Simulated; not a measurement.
# NaP (P2_12_12_1): the host for defect calculations, part 3 of 3

Aim: the runs on the perfect crystal NaP (P2_12_12_1) that a defect calculation needs first.

Plane-wave PAW DFT, PBEsol; relaxation of the host's cell and atoms (the session's first sound run).

So far. Step 3 (Dielectric tensors of the host): The principal values of the electronic dielectric tensor are 7.20, 7.25 and 10.88. The principal values of the static dielectric tensor are 12.17, 16.23 and 16.62.

**5. Defect free supercell relaxed from displaced atoms**

This step: plane-wave PAW DFT, PBEsol; relaxation of the defect-free supercell from random displacements, a test of the host's stability.

The input, pristine.rattled/input.yaml:

```yaml
crystal:
  lattice:
    - [5.6043310347, 5.9899285345, 0.0]
    - [-5.6043310347, 5.9899285345, 0.0]
    - [0.0, 0.0, 10.0575779487]
  atoms:
    - { symbol: Na, position: [0.0882873087, 0.2438940496, 0.7170651477] }
    - { symbol: Na, position: [0.5882873087, 0.7438940496, 0.7170651477] }
    - { symbol: Na, position: [0.2561059504, 0.9117126913, 0.2829348523] }
    - { symbol: Na, position: [0.7561059504, 0.4117126913, 0.2829348523] }
    - { symbol: Na, position: [0.4938940496, 0.3382873087, 0.7829348523] }
    - { symbol: Na, position: [0.9938940496, 0.8382873087, 0.7829348523] }
    - { symbol: Na, position: [0.1617126913, 0.5061059504, 0.2170651477] }
    - { symbol: Na, position: [0.6617126913, 0.0061059504, 0.2170651477] }
    - { symbol: Na, position: [0.3648260005, 0.2496936684, 0.4183399468] }
    - { symbol: Na, position: [0.8648260005, 0.7496936684, 0.4183399468] }
    - { symbol: Na, position: [0.2503063316, 0.6351739995, 0.5816600532] }
    - { symbol: Na, position: [0.7503063316, 0.1351739995, 0.5816600532] }
    - { symbol: Na, position: [0.4996936684, 0.6148260005, 0.0816600532] }
    - { symbol: Na, position: [0.9996936684, 0.1148260005, 0.0816600532] }
    - { symbol: Na, position: [0.3851739995, 0.0003063316, 0.9183399468] }
    - { symbol: Na, position: [0.8851739995, 0.5003063316, 0.9183399468] }
    - { symbol: P, position: [0.028177138, 0.4151069912, 0.4659245695] }
    - { symbol: P, position: [0.528177138, 0.9151069912, 0.4659245695] }
    - { symbol: P, position: [0.0848930088, 0.971822862, 0.5340754305] }
    - { symbol: P, position: [0.5848930088, 0.471822862, 0.5340754305] }
    - { symbol: P, position: [0.1651069912, 0.778177138, 0.0340754305] }
    - { symbol: P, position: [0.6651069912, 0.278177138, 0.0340754305] }
    - { symbol: P, position: [0.221822862, 0.3348930088, 0.9659245695] }
    - { symbol: P, position: [0.721822862, 0.8348930088, 0.9659245695] }
    - { symbol: P, position: [0.3343189706, 0.987428611, 0.616961885] }
    - { symbol: P, position: [0.8343189706, 0.487428611, 0.616961885] }
    - { symbol: P, position: [0.012571389, 0.1656810294, 0.383038115] }
    - { symbol: P, position: [0.512571389, 0.6656810294, 0.383038115] }
    - { symbol: P, position: [0.237428611, 0.5843189706, 0.883038115] }
    - { symbol: P, position: [0.737428611, 0.0843189706, 0.883038115] }
    - { symbol: P, position: [0.4156810294, 0.262571389, 0.116961885] }
    - { symbol: P, position: [0.9156810294, 0.762571389, 0.116961885] }
basis:
  ecutwfc: 420
  xc_grid: 2
hamiltonian:
  xc: pbesol
kpoints:
  mp_grid: { grid: [1, 1, 1] }
scf:
  occupations: { method: fermi_dirac, width: 0.01 }
  max_iter: 80
output:
  forces: true
relax:
  f_tol: 0.01
  max_steps: 120
  random_displacement: { amplitude: 0.08, seed: 4106 }
```

Command:

```sh
dft run input.yaml --threads 8 --pin off --max-ram 14131MiB --backend cpu --events-out ev --progress --plain --runs-dir out
```

Numbers of over 12 decimals in the logs are rounded to 6 here.

The log of the run:

```text
[...]
Crystal: 32 atoms, lattice volume = 675.257 Å³
Basis set: ecut = 420 eV, 13227 PW (Γ), exchange–correlation on 120×120×144 points (8 copies of the dense FFT grid, shifted against one another)
Bands: 144, of which v1, the nominal top of the filled ones, is band 112 counted from 1 (111 counted from 0)
Symmetry: 1 space group operations
k-points: 1
[...]
SCF iter   1: F=—  HF=-35464.789820 eV  |F-HF|=—  |Δ(HF+E_count)|=         —  Δρ=4.01e-3  dr2=1.34e-1  ethr=1.77e-3  ⟨swp⟩=8.0  Hψ=685  notcnv=0  defer=2
[...]
SCF iter   7: F=-35464.745815 eV  HF=-35464.745815 eV  |F-HF|=2.21e-7  |Δ(HF+E_count)|=   1.41e-6  Δρ=7.45e-6  dr2=7.65e-7  ethr=1.12e-9  ⟨swp⟩=4.0  Hψ=477  notcnv=0
SCF 1 converged in 7 iterations: F = -35464.745815 eV  dr2 = 7.65e-7
[...]
relax step   1: F+E_penalty+E_count = -35464.74581478 eV  Δ(F+E_penalty+E_count) = +0.000e0 eV  max|allowed force component| = 1.098e0 eV/Å  Δτ_max = 0.0000 Å  (7 SCF iters, dr2 threshold 2.50e-6 eV, accepted)
[...]
relax step   2: F+E_penalty+E_count = -35465.21103564 eV  Δ(F+E_penalty+E_count) = -4.652e-1 eV  max|allowed force component| = 4.922e-1 eV/Å  Δτ_max = 0.1195 Å  (5 SCF iters, dr2 threshold 7.53e-5 eV, accepted)
relax step   3: F+E_penalty+E_count = -35465.44113388 eV  Δ(F+E_penalty+E_count) = -2.301e-1 eV  max|allowed force component| = 1.361e-1 eV/Å  Δτ_max = 0.1942 Å  (7 SCF iters, dr2 threshold 1.51e-5 eV, accepted)
relax step   4: F+E_penalty+E_count = -35465.46460394 eV  Δ(F+E_penalty+E_count) = -2.347e-2 eV  max|allowed force component| = 3.673e-2 eV/Å  Δτ_max = 0.0578 Å  (6 SCF iters, dr2 threshold 1.41e-6 eV, accepted)
relax step   5: F+E_penalty+E_count = -35465.47100430 eV  Δ(F+E_penalty+E_count) = -6.400e-3 eV  max|allowed force component| = 1.579e-2 eV/Å  Δτ_max = 0.0381 Å  (7 SCF iters, accepted)
relax step   6: F+E_penalty+E_count = -35465.47365963 eV  Δ(F+E_penalty+E_count) = -2.655e-3 eV  max|allowed force component| = 6.987e-3 eV/Å  Δτ_max = 0.0342 Å  (6 SCF iters, accepted)
SCF iter   1: F=—  HF=-35465.473895 eV  |F-HF|=—  |Δ(HF+E_count)|=         —  Δρ=4.99e-4  dr2=1.17e-3  ethr=5.62e-6  ⟨swp⟩=4.0  Hψ=246  notcnv=0  defer=25
[...]
SCF iter   6: F=-35465.473881 eV  HF=-35465.473881 eV  |F-HF|=4.55e-9  |Δ(HF+E_count)|=   1.51e-8  Δρ=8.59e-7  dr2=1.24e-8  ethr=4.46e-11  ⟨swp⟩=5.0  Hψ=403  notcnv=0
SCF 7 converged in 6 iterations: F = -35465.473881 eV  dr2 = 1.24e-8
relax step   7: F+E_penalty+E_count = -35465.47388097 eV  Δ(F+E_penalty+E_count) = -2.213e-4 eV  max|allowed force component| = 4.243e-3 eV/Å  Δτ_max = 0.0134 Å  (6 SCF iters, accepted)
SCF converged after 6 iterations
Free energy (F): -35465.473881 eV
[...]
Internal energy: -35465.473881 eV  (E = F + TS)
E sigma→0 (E₀):  -35465.473881 eV
Fermi energy:    5.398522 eV
[...]
--- Forces (eV/Å), atoms counted from 1 ---
  atom   1  Na    -0.00203691     0.00134265    -0.00034219
  atom   2  Na    -0.00123098     0.00046313    -0.00007696
  atom   3  Na    -0.00129395    -0.00124827    -0.00105052
  atom   4  Na    -0.00134209    -0.00062892    -0.00028060
  atom   5  Na     0.00104987     0.00107048    -0.00017367
  atom   6  Na     0.00221874     0.00057845     0.00027381
  atom   7  Na     0.00062846    -0.00077686    -0.00033592
  atom   8  Na     0.00222723    -0.00112652    -0.00063063
  atom   9  Na    -0.00034675    -0.00031275     0.00117539
  atom  10  Na     0.00017574     0.00022546     0.00018709
  atom  11  Na     0.00012497    -0.00033482    -0.00031923
  atom  12  Na    -0.00026797     0.00020580    -0.00078269
  atom  13  Na    -0.00016671     0.00028007    -0.00089153
  atom  14  Na     0.00017804    -0.00009602    -0.00064538
  atom  15  Na     0.00015050    -0.00015275     0.00096472
  atom  16  Na     0.00025003     0.00027060     0.00081584
  atom  17  P      0.00239491    -0.00154291     0.00075233
  atom  18  P      0.00140215    -0.00312733     0.00090179
  atom  19  P      0.00176032     0.00257794    -0.00116420
  atom  20  P      0.00143116     0.00118250     0.00002520
  atom  21  P     -0.00137777    -0.00424276    -0.00123964
  atom  22  P     -0.00165952     0.00019765     0.00007845
  atom  23  P     -0.00266147     0.00243966     0.00172828
  atom  24  P     -0.00059646     0.00323369     0.00003584
  atom  25  P     -0.00174116     0.00016630     0.00103059
  atom  26  P     -0.00101866    -0.00133142    -0.00020021
  atom  27  P     -0.00238045     0.00003822     0.00036446
  atom  28  P     -0.00040758     0.00129006    -0.00064140
  atom  29  P      0.00149421     0.00031566    -0.00082530
  atom  30  P      0.00018777    -0.00162699     0.00000337
  atom  31  P      0.00177296     0.00037040    -0.00074203
  atom  32  P      0.00108141     0.00030243     0.00200170
  max |Σ_I F_I| component: 3.23e-6 eV/Å
--- Relaxed structure (7 steps of the walk, 7 accepted, 0 SCFs on fresh bases) ---
  F+E_penalty+E_count = -35465.47388097 eV   max|allowed force component| = 4.243e-3 eV/Å
  atoms:
    - { symbol: Na, position: [0.082055, 0.246764, 0.714263] }
    - { symbol: Na, position: [0.582060, 0.746838, 0.714255] }
    - { symbol: Na, position: [0.255763, 0.920536, 0.285151] }
    - { symbol: Na, position: [0.755741, 0.420482, 0.285126] }
    - { symbol: Na, position: [0.495809, 0.333035, 0.785109] }
    - { symbol: Na, position: [0.995790, 0.833083, 0.785131] }
    - { symbol: Na, position: [0.169524, 0.506737, 0.214256] }
    - { symbol: Na, position: [0.669522, 0.006775, 0.214285] }
    - { symbol: Na, position: [0.369837, 0.262907, 0.413978] }
    - { symbol: Na, position: [0.869774, 0.762875, 0.413990] }
    - { symbol: Na, position: [0.239673, 0.632792, 0.585385] }
    - { symbol: Na, position: [0.739691, 0.132761, 0.585389] }
    - { symbol: Na, position: [0.511879, 0.620751, 0.085401] }
    - { symbol: Na, position: [1.011882, 0.120801, 0.085388] }
    - { symbol: Na, position: [0.381770, -0.009320, 0.913966] }
    - { symbol: Na, position: [0.881732, 0.490666, 0.913978] }
    - { symbol: P, position: [0.028907, 0.405347, 0.453328] }
    - { symbol: P, position: [0.528907, 0.905362, 0.453330] }
    - { symbol: P, position: [0.097200, 0.973653, 0.546037] }
    - { symbol: P, position: [0.597251, 0.473689, 0.546046] }
    - { symbol: P, position: [0.154376, 0.779920, 0.046046] }
    - { symbol: P, position: [0.654312, 0.279852, 0.046030] }
    - { symbol: P, position: [0.222655, 0.348193, 0.953319] }
    - { symbol: P, position: [0.722638, 0.848193, 0.953347] }
    - { symbol: P, position: [0.352588, 1.004879, 0.608840] }
    - { symbol: P, position: [0.852637, 0.504914, 0.608857] }
    - { symbol: P, position: [-0.002309, 0.149958, 0.390512] }
    - { symbol: P, position: [0.497664, 0.649974, 0.390530] }
    - { symbol: P, position: [0.253884, 0.603589, 0.890530] }
    - { symbol: P, position: [0.753896, 0.103563, 0.890515] }
    - { symbol: P, position: [0.398931, 0.248647, 0.108856] }
    - { symbol: P, position: [0.898985, 0.748674, 0.108837] }
```

Elapsed: 5.6 s, on 8 threads of Arm Neoverse V2, shared host; peak memory 0.66 GiB.

Relaxation path:

```tsv
step	energy less that of the first step (eV)	largest force component (eV/Å)
1	0.0000	1.0978
2	-0.4652	0.4922
3	-0.6953	0.1361
4	-0.7188	0.0367
5	-0.7252	0.0158
6	-0.7278	0.0070
7	-0.7281	0.0042
```

The atoms that moved most (Å, from the sites as typed, ahead of the random displacement, the mean shift of all atoms taken out):

```tsv
atom	dx	dy	dz	length
P26	0.010	0.199	-0.078	0.214
P31	-0.010	-0.199	-0.078	0.214
P28	0.010	-0.199	0.078	0.214
P29	-0.010	0.199	0.078	0.214
P25	0.010	0.199	-0.079	0.214
P32	-0.010	-0.199	-0.079	0.214
P27	0.010	-0.199	0.078	0.214
P30	-0.010	0.199	0.078	0.214
```

The relaxed structure:

```xyz
32
Lattice="5.6043 5.9899 0.0000 -5.6043 5.9899 0.0000 0.0000 0.0000 10.0576" Properties=species:S:1:pos:R:3 pbc="T T T"
Na   -0.9231    1.9696    7.1838
Na   -0.9235    7.9600    7.1837
Na   -3.7256    7.0459    2.8679
Na    1.8789    7.0455    2.8677
Na    0.9122    4.9647    7.8963
Na    0.9119   10.9548    7.8965
Na   -1.8899    4.0508    2.1549
Na    3.7142    4.0510    2.1552
Na    0.5993    3.7901    4.1636
Na    0.5991    9.7795    4.1637
Na   -2.2032    5.2260    5.8876
Na    3.4014    5.2259    5.8876
Na   -0.6102    6.7844    0.8589
Na    4.9939    6.7847    0.8588
Na    2.1918    2.2309    9.1923
Na    2.1917    8.2206    9.1924
P    -2.1097    2.6011    4.5594
P    -2.1098    8.5912    4.5594
P    -4.9119    6.4143    5.4918
P     0.6925    6.4148    5.4919
P    -3.5058    5.5964    0.4631
P     2.0986    5.5956    0.4630
P    -0.7036    3.4193    9.5881
P    -0.7036    9.4092    9.5884
P    -3.6557    8.1311    6.1235
P     1.9488    8.1316    6.1236
P    -0.8534    0.8844    3.9276
P    -0.8536    6.8743    3.9278
P    -1.9599    5.1362    8.9566
P     3.6447    5.1361    8.9564
P     0.8422    3.8789    1.0948
P     0.8424    9.8694    1.0946
```

The relaxation ends 23 meV an atom lower than the displaced start, with a largest force component of 0.0042 eV/Å.

**6. Results**

| Item | Value |
| --- | --- |
| primitive cell vectors, lengths | 5.604, 5.990, 10.058 Å |
| electronic dielectric constant | (10.88, 7.25, 7.20) along x, y and z |
| static dielectric constant | (16.23, 16.62, 12.17) along x, y and z |
| gap on the k-mesh of the response run (PBEsol) | 0.88 eV |
| symmetric supercell less the displaced and relaxed one | 0.328 eV |

In words: Step 5: The energy fell by 0.728 eV from the randomly displaced start; against the sites as typed, P26 ends farthest off, by 0.21 Å, once the mean shift is taken out. The displaced cell ends lower than the symmetric single point but keeps its space group (within 0.06 Å): the coarse k-points move the atoms along free coordinates. At these k-points the unrelaxed cell is no safe reference for defect energies. The k-mesh can miss the band edges, so this gap is an upper bound at this level. All at zero temperature.

[Logs are printed without paths, hosts, clocks, repeated set-up lines and the standing remarks that a program may print on its own settings, such as how far it seeks lower states.]

[Hosts, paths, dates, database ids (printed as entryN), source tags and the programs' standing remarks are cut or masked in the printed files.]

[Runs of the host that timed out are not shown.]

[For some hosts the program warned that the k-mesh of the response run may be too coarse for force constants and the static dielectric constant; such warnings are not always shown.]

[The program warned that the k-mesh of a response run behind this text may be too coarse: force constants, and the static dielectric constant and all else formed from them, are not shown converged.]
